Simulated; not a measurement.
# AlN (F-43m) under uniaxial strain along [110], part 2 of 3

Aim: how do the optical modes of AlN (F-43m) shift and split under this strain?

DFT LDA, scalar-relativistic, plane waves, PAW; PAW set soft_1.

So far. Step 3 (Tight relaxation): The forces vanish by symmetry and the pressure is 0.001 GPa, within the tolerances set. The cell now holds 10.23 Å³/atom.

## Step 4: Zone-centre response at rest

The modes at rest are the reference of the series, and the response to a field gives the dielectric tensor and the Born charges.

File input.yaml:

```yaml
crystal:
  lattice:
    - [0.0, 2.1710445643, 2.1710445643]
    - [2.1710445643, 0.0, 2.1710445643]
    - [2.1710445643, 2.1710445643, 0.0]
  atoms:
    - { symbol: "N", position: [0.25, 0.25, 0.25] }
    - { symbol: Al, position: [0.0, 0.0, 0.0] }
kpoints:
  mp_grid: { grid: [12, 12, 12] }
hamiltonian:
  xc: lda
  pseudopotentials: { kind: paw, paw: { folder: soft_1 }, xc_functional: pbe }
scf:
  occupations: { method: fixed }
output:
  eigenvalues: true
phonons:
  method: dfpt
  dielectric: true
  rigid_motions: translations
```

On the command line:

```bash
$ dft run input.yaml --threads 4 --pin off --max-ram 10240MiB --backend cpu --events-out ev --progress --plain --runs-dir out
```

Numbers of over 12 decimals in the logs are rounded to 6 here.

The log of the run:

```text
[...]
Crystal: 2 atoms, lattice volume = 20.466 Å³
Basis set: ecut = 420 eV, 411 PW (Γ), exchange–correlation on 48×48×48 points (8 copies of the dense FFT grid, shifted against one another)
Bands: 8, of which v1, the nominal top of the filled ones, is band 4 counted from 1 (3 counted from 0)
Symmetry: 24 space group operations
k-points: 280 of 1728 (irreducible under 4 space group operations, time reversal used)
[...]
SCF iter   1: F=—  HF=-891.330859 eV  |F-HF|=—  |Δ(HF+E_count)|=         —  Δρ=1.37e-1  dr2=4.64e0  ethr=3.10e-3  ⟨swp⟩=4.1  Hψ=14596  notcnv=0  defer=5
[...]
SCF iter   8: F=-889.811233 eV  HF=-889.811233 eV  |F-HF|=7.96e-13  |Δ(HF+E_count)|=  1.89e-10  Δρ=1.39e-7  dr2=1.50e-12  ethr=1.25e-12  ⟨swp⟩=5.7  Hψ=9878  notcnv=0
SCF 1 converged in 8 iterations: F = -889.811233 eV  dr2 = 1.50e-12
[...]
NSCF: frozen V_eff on 1 k-points
DFPT response loops at Γ: preconditioner auto → none (the input reference at scf.mixing.eps_inf says where Resta's filter doesn't serve); β = 0.50; Broyden in place of MSR1
SCF converged after 8 iterations
Free energy (F): -889.811233 eV
[...]
Internal energy: -889.811233 eV  (E = F + TS)
E sigma→0 (E₀):  -889.811233 eV
Fermi energy:    6.855612 eV
[...]
--- Band table (eV; the first three rows and the last of 280) ---
[...]
--- Phonons (Γ-DFPT): 2 representative perturbations + reference, on 280 of 1728 k-points (Σ response iterations 6) ---
  k mesh reduced under 4 symmetry operations, with k and −k counted as one. Each operation leaves every solved perturbation unchanged. A smaller set is not considered because the run solves the response to a homogeneous field
  ASR residual: 6.967e-5 → 0.000e0 eV/Å²; symmetrization residual: 1.905e-7 eV/Å²
  ASR residual per site (eV/Å²): 6.97e-5 2.04e-5
  Γ frequencies (cm⁻¹): 0.00 0.00 0.00 664.97 664.97 664.97
  ε∞ (high-frequency dielectric tensor):
        4.538986     0.000000     0.000000
       -0.000000     4.538986     0.000000
        0.000000     0.000000     4.538986
  ε⁰ (static dielectric tensor: ions relaxed, cell fixed):
        8.356664     0.000000     0.000000
       -0.000000     8.356664     0.000000
        0.000000     0.000000     8.356664
  ε⁰ − ε∞ (ionic part):
        3.817678    -0.000000     0.000000
       -0.000000     3.817678     0.000000
        0.000000     0.000000     3.817678
  softest optical mode at Γ: 664.97 cm⁻¹; the repairs (sum rule, projections) moved no ω² at Γ by more than (1.17 cm⁻¹)²
  Born effective charges Z* (e; rows j = field, columns β = displacement):
    site 0:
        -2.54439    0.00000   -0.00000
        -0.00000   -2.54439   -0.00000
        -0.00000    0.00000   -2.54439
    site 1:
         2.54439   -0.00000    0.00000
         0.00000    2.54439    0.00000
         0.00000    0.00000    2.54439
  Z* charge neutrality: 8.038e-6 e pre-enforcement
  k-mesh period / interband length: 36.8 Å / 1.68 Å = 21.91 at k = (0.0000, 0.0000, 0.0000), direct gap 4.387 eV — 14 or more, which is no proof of convergence
  optical modes at Γ without the LO–TO term, one row a degenerate level:
      ω (cm⁻¹)  modes    IR ((D/Å)²/amu)
        664.97      3            48.5963
  optical modes at Γ + LO–TO along q̂ = [1.0000, 0.0000, 0.0000]:
      ω (cm⁻¹)  modes    IR ((D/Å)²/amu)
        664.97      2            32.3975
        902.28      1            16.1988
  optical modes at Γ + LO–TO along q̂ = [0.0000, 1.0000, 0.0000]:
      ω (cm⁻¹)  modes    IR ((D/Å)²/amu)
        664.97      2            32.3975
        902.28      1            16.1988
  optical modes at Γ + LO–TO along q̂ = [0.0000, 0.0000, 1.0000]:
      ω (cm⁻¹)  modes    IR ((D/Å)²/amu)
        664.97      2            32.3975
        902.28      1            16.1988
```

Elapsed: 4.6 s, on 4 threads of Arm Neoverse V2, shared host; peak memory 0.41 GiB.

Numbers from this step:

```
sum-rule residual before enforcement                    : 6.97e-5 eV/Å²
miss of the charge sum rule                             : 8.04e-6 e
point group                                             : -43m
highest optical mode at the zone centre (no LO-TO term) : 665.0 cm⁻¹
lowest optical zone-centre mode                         : 665.0 cm⁻¹
mean high-frequency dielectric constant                 : 4.539
largest Born charge (third of the trace)                : -2.544 e
mean static dielectric constant                         : 8.357
top of the zone-centre spectrum with the field          : 902.3 cm⁻¹
```

Without the LO-TO term. Patterns of degenerate modes are one choice out of their space. The modes at Γ (shares of kinetic energy by element, %):

```
mode  frequency (cm⁻¹)  symmetry  N %  Al %
   1               0.0  acoustic   34    66
   2               0.0  acoustic   34    66
   3               0.0  acoustic   34    66
   4             665.0        T2   66    34
   5             665.0        T2   66    34
   6             665.0        T2   66    34
```

Displacements in mode 6 (665.0 cm⁻¹), the largest set to 1:
```
N1   0.00  1.00  0.00
Al2  0.00 -0.52  0.00
```

Optical modes at the zone centre, without and with the macroscopic field of the longitudinal modes; each column is sorted by frequency, so a row need not hold one and the same mode. Modes with and without the field, by row:

```
rank among optical modes  no field (cm⁻¹)  q along (1, 0, 0) (cm⁻¹)
                       1              665                       665
                       2              665                       665
                       3              665                     902.3
```

Born charge (rows field, columns displacement) (e), principal values of the symmetric part by kind of site:

```
atom  atoms with these values    low  middle   high   mean
  N1                        1  -2.54   -2.54  -2.54  -2.54
 Al2                        1   2.54    2.54   2.54   2.54
```

In full for N1:

```
-2.54  0.00  0.00
 0.00 -2.54  0.00
 0.00  0.00 -2.54
```

High-frequency dielectric tensor:

```
4.54 0.00 0.00
0.00 4.54 0.00
0.00 0.00 4.54
```

Static dielectric tensor (ions relaxed, fixed cell):

```
8.36 0.00 0.00
0.00 8.36 0.00
0.00 0.00 8.36
```

Transverse modes. Infrared lines, with heights relative to the strongest:

```
position (cm⁻¹)  label  relative intensity
            665     T2                 100
```

Before it was imposed, the acoustic sum rule was missed by 7.0e-5 eV/Å² and the charge sum rule by 8.0e-6 e. Small misses are needed for a sound result but don't prove that mesh and cutoff are converged. The lowest optical mode is real, 665 cm⁻¹.

## Step 5: A member of the series: uniaxial strain of +4 % along [110]

The cell takes a uniaxial strain of +4 % along [110]. The strained length and the angles are held, while the rest of the cell and the atoms relax.

input.yaml, the sections that differ from step 4:

```yaml
crystal:
  lattice:
    - [0.0384416661, 2.2194446807, 2.1272493136]
    - [2.2194446807, 0.0384416661, 2.1272493136]
    - [2.2578863468, 2.2578863468, 1.0e-10]
  atoms:
    - { symbol: "N", position: [0.2481684585, 0.2481684585, 0.2518315415] }
    - { symbol: Al, position: [0.0018315415, 0.0018315415, -0.0018315415] }
  conventional_axes: [[0, 0, 1], [1, -1, 0], [1, 1, -1]]
output:
  forces: true
  stress: true
  eigenvalues: true
relax:
  adjacent_minimum: "off"
  f_tol: 0.001
  max_steps: 60
  cell: { stress_tol: 0.01, fix: [a, angles] }
# kpoints, hamiltonian, scf: as in step 4
# phonons: removed
```

The log of the run:

```text
[...]
Crystal: 2 atoms, lattice volume = 20.951 Å³
Basis set: ecut = 420 eV, 403 PW (Γ)
Bands: 8, of which v1, the nominal top of the filled ones, is band 4 counted from 1 (3 counted from 0)
Symmetry: 4 space group operations
[...]
k-points: 280 of 1728 (time reversal used)
[...]
--- Band table (eV; the first three rows and the last of 280) ---
[...]
--- Relaxed structure (6 steps of the walk, 6 accepted, 2 SCFs on fresh bases) ---
[...]
cell:  # Å, volume = 20.8290 Å³
    - [0.036602, 2.221285, 2.111292]
    - [2.221285, 0.036602, 2.111292]
    - [2.2578863468, 2.2578863468, 4.9999994602479414e-11]
  atoms:
    - { symbol: N, position: [0.247558, 0.247558, 0.252442] }
    - { symbol: Al, position: [0.0024422, 0.0024422, -0.0024422] }
[key lines of the parts left out:]
SCF converged after 4 iterations
Free energy (F): -889.781409 eV
Fermi energy:    6.808273 eV
P = ⅓ Tr σ = -3.7794 GPa (-37.794 kbar)
```

The job ended after 8.9 s (4 threads; peak memory 0.36 GiB; 33 s of CPU time).

The steps of the relaxation:

```
step  energy less that of the first step (eV)  largest force component (eV/Å)  pressure (GPa)  volume (Å³)
   1                                   0.0000                          0.0726           -4.79        20.95
   2                                  -0.0008                          0.0555           -4.28        20.89
   3                                  -0.0012                          0.0072           -3.81        20.83
   4                                  -0.0012                          0.0002           -3.76        20.83
   5                                  -0.0012                          0.0001           -3.78        20.83
  6*                                  -0.0009                          0.0001           -3.81        20.83
   7                                  -0.0009                          0.0000           -3.78        20.83
  8*                                  -0.0009                          0.0000           -3.78        20.83
```

Relaxation steps marked * repeat the geometry before them on a plane-wave basis chosen anew for their cell, so energy and pressure can jump there.

Forces are held to the 4 operations that the run works with; a distortion that breaks them can't arise in this run.

| conventional cell, symmetrised | before | after | change |
| --- | --- | --- | --- |
| a (Å) | 3.084 | 3.090 | +0.2 % |
| b (Å) | 3.193 | 3.193 | -0.0 % |
| c (Å) | 4.254 | 4.223 | -0.8 % |
| volume (Å³/atom) | 10.48 | 10.41 | -0.6 % |

Final coordinates:

```xyz
2
Lattice="0.0366 2.2213 2.1113 2.2213 0.0366 2.1113 2.2579 2.2579 0.0000" Properties=species:S:1:pos:R:3 pbc="T T T"
N     1.1289    1.1289    1.0453
Al    0.0000    0.0000    0.0103
```

This step gave:

```
pressure          : -3.779 GPa
gap on the k-mesh : 2.950 eV
volume per atom   : 10.41 Å³
```

The largest force component left is 0.018 meV/Å.

## Step 6: Zone-centre modes of the member: uniaxial strain of +4 % along [110]

The zone-centre modes follow for uniaxial strain of +4 % along [110].

input.yaml, the sections that differ from step 5:

```yaml
crystal:
  lattice:
    - [0.036601726, 2.2212846208, 2.1112924022]
    - [2.2212846208, 0.036601726, 2.1112924022]
    - [2.2578863468, 2.2578863468, 0.0]
  atoms:
    - { symbol: "N", position: [0.2475578014, 0.2475578014, 0.2524421986] }
    - { symbol: Al, position: [0.0024421986, 0.0024421986, -0.0024421986] }
output:
  eigenvalues: true
phonons:
  method: dfpt
# kpoints, hamiltonian, scf: as in step 5
# relax: removed
```

The log of the run:

```text
zone centre: on kpoints.mp_grid the ground state, and the responses unless they are solved on pairs of k-points, stand on 476 of the mesh's 1728 k-points, reduced under 2 symmetry operations, with k and −k counted as one. Each operation leaves every solved displacement unchanged or reverses it
[...]
Crystal: 2 atoms, lattice volume = 20.829 Å³
Basis set: ecut = 420 eV, 403 PW (Γ), exchange–correlation on 48×48×48 points (8 copies of the dense FFT grid, shifted against one another)
Bands: 8, of which v1, the nominal top of the filled ones, is band 4 counted from 1 (3 counted from 0)
Symmetry: 4 space group operations
k-points: 476 of 1728 (irreducible under 2 space group operations, time reversal used)
[...]
SCF iter   1: F=—  HF=-891.254688 eV  |F-HF|=—  |Δ(HF+E_count)|=         —  Δρ=1.33e-1  dr2=4.55e0  ethr=3.10e-3  ⟨swp⟩=4.1  Hψ=24782  notcnv=0  defer=22
[...]
SCF iter   8: F=-889.781409 eV  HF=-889.781409 eV  |F-HF|=1.68e-11  |Δ(HF+E_count)|=  3.93e-10  Δρ=1.01e-6  dr2=8.08e-11  ethr=1.25e-12  ⟨swp⟩=6.7  Hψ=18741  notcnv=0
SCF 1 converged in 8 iterations: F = -889.781409 eV  dr2 = 8.08e-11
[...]
SCF converged after 8 iterations
Free energy (F): -889.781409 eV
[...]
Internal energy: -889.781409 eV  (E = F + TS)
E sigma→0 (E₀):  -889.781409 eV
Fermi energy:    6.808276 eV
[...]
--- Band table (eV; the first three rows and the last of 476) ---
[...]
ASR residual: 2.189e-4 → 0.000e0 eV/Å²; symmetrization residual: 3.837e-7 eV/Å²
  ASR residual per site (eV/Å²): 2.19e-4 3.79e-5
  Γ frequencies (cm⁻¹): 0.00 0.00 0.00 630.02 638.19 666.52
  non-analytic LO–TO correction: not included (Born effective charges unavailable; polar crystals: no LO–TO splitting at Γ)
```

Run time: 6.4 s. Hardware: 4 threads; peak memory 0.47 GiB; 23 s of CPU time.

Numbers from this step:

```
sum-rule residual before enforcement                    : 2.19e-4 eV/Å²
point group                                             : mm2
highest optical mode at the zone centre (no LO-TO term) : 666.5 cm⁻¹
lowest optical zone-centre mode                         : 630.0 cm⁻¹
```

Without the LO-TO term. Patterns of degenerate modes are one choice out of their space. The modes at Γ (shares of kinetic energy by element, %):

```csv
mode,frequency (cm⁻¹),symmetry,N %,Al %
1,0.0,acoustic,34,66
2,0.0,acoustic,34,66
3,0.0,acoustic,34,66
4,630.0,A1,66,34
5,638.2,B2,66,34
6,666.5,B1,66,34
```

Displacements in mode 4 (630.0 cm⁻¹), the largest set to 1:
```
N1   0.00  0.00  1.00
Al2  0.00  0.00 -0.52
```

Displacements in mode 6 (666.5 cm⁻¹), the largest set to 1:
```
N1  -1.00  1.00  0.00
Al2  0.52 -0.52  0.00
```

Without the LO-TO term the lowest optical mode is real, 630 cm⁻¹, and the highest lies at 666.5 cm⁻¹.

## Step 7: Relaxation of a member: uniaxial strain of -4 % along [110]

The cell takes a uniaxial strain of -4 % along [110]. The strained length and the angles are held, while the rest of the cell and the atoms relax.

input.yaml, the sections that differ from step 6:

```yaml
crystal:
  lattice:
    - [-0.0392096401, 2.123412422, 2.2096380963]
    - [2.123412422, -0.0392096401, 2.2096380963]
    - [2.0842027819, 2.0842027819, 0.0]
  atoms:
    - { symbol: "N", position: [0.2518774005, 0.2518774005, 0.2481225995] }
    - { symbol: Al, position: [-0.0018774005, -0.0018774005, 0.0018774005] }
  conventional_axes: [[0, 0, 1], [1, -1, 0], [1, 1, -1]]
output:
  forces: true
  stress: true
  eigenvalues: true
relax:
  adjacent_minimum: "off"
  f_tol: 0.001
  max_steps: 60
  cell: { stress_tol: 0.01, fix: [a, angles] }
# kpoints, hamiltonian, scf: as in step 6
# phonons: removed
```

The log of the run:

```text
[...]
Crystal: 2 atoms, lattice volume = 19.919 Å³
Basis set: ecut = 420 eV, 379 PW (Γ)
Bands: 8, of which v1, the nominal top of the filled ones, is band 4 counted from 1 (3 counted from 0)
Symmetry: 4 space group operations
[...]
k-points: 280 of 1728 (time reversal used)
[...]
--- Band table (eV; the first three rows and the last of 280) ---
[...]
--- Relaxed structure (6 steps of the walk, 6 accepted, 2 SCFs on fresh bases) ---
[...]
cell:  # Å, volume = 20.0028 Å³
    - [-0.037960, 2.122163, 2.221485]
    - [2.122163, -0.037960, 2.221485]
    - [2.084203, 2.084203, -1.1228669091399184e-18]
  atoms:
    - { symbol: N, position: [0.252518, 0.252518, 0.247482] }
    - { symbol: Al, position: [-0.00251807, -0.00251807, 0.00251807] }
[key lines of the parts left out:]
SCF converged after 5 iterations
Free energy (F): -889.774975 eV
Fermi energy:    7.378038 eV
P = ⅓ Tr σ = 4.8705 GPa (48.705 kbar)
```

Elapsed: 8.7 s, on 4 threads; peak memory 0.36 GiB; 32 s of CPU time.

The steps of the relaxation:

| step | energy less that of the first step (eV) | largest force component (eV/Å) | pressure (GPa) | volume (Å³) |
| --- | --- | --- | --- | --- |
| 1 | 0.0000 | 0.1162 | 5.95 | 19.92 |
| 2 | -0.0005 | 0.0845 | 5.40 | 19.96 |
| 3 | -0.0007 | 0.0128 | 4.90 | 20.00 |
| 4 | -0.0007 | 0.0001 | 4.85 | 20.00 |
| 5 | -0.0007 | 0.0000 | 4.87 | 20.00 |
| 6* | -0.0009 | 0.0000 | 4.89 | 20.00 |
| 7 | -0.0009 | 0.0000 | 4.87 | 20.00 |
| 8* | -0.0009 | 0.0000 | 4.87 | 20.00 |

Relaxation steps marked * repeat the geometry before them on a plane-wave basis chosen anew for their cell, so energy and pressure can jump there.

Forces are held to the 4 operations that the run works with; a distortion that breaks them can't arise in this run.

```
conventional cell, symmetrised  before  after  change
                         a (Å)   2.948  2.948  +0.0 %
                         b (Å)   3.058  3.055  -0.1 %
                         c (Å)   4.419  4.443  +0.5 %
              volume (Å³/atom)    9.96  10.00  +0.4 %
```

Final coordinates:

```cif
data_structure
_symmetry_space_group_name_H-M 'P 1'
_symmetry_Int_Tables_number 1
_cell_length_a 3.0725
_cell_length_b 3.0725
_cell_length_c 2.9475
_cell_angle_alpha 61.336
_cell_angle_beta 61.336
_cell_angle_gamma 59.622
_cell_volume 20.00
loop_
_atom_site_label
_atom_site_type_symbol
_atom_site_fract_x
_atom_site_fract_y
_atom_site_fract_z
_atom_site_occupancy
N1 N 0.25252 0.25252 0.24748 1
Al2 Al 0.99748 0.99748 0.00252 1
```

Numbers from this step:

```yaml
pressure: 4.870 GPa
gap_on_the_k_mesh: 2.920 eV
volume_per_atom: 10.00 Å³
```

The largest force component left is 0.018 meV/Å.

(Continued in part 3 of 3.)

[Logs are printed without paths, hosts, clocks, repeated set-up lines and the standing remarks that a program may print on its own settings, such as how far it seeks lower states.]

[Hosts, paths, dates, database ids (printed as entryN), source tags and the programs' standing remarks are cut or masked in the printed files.]
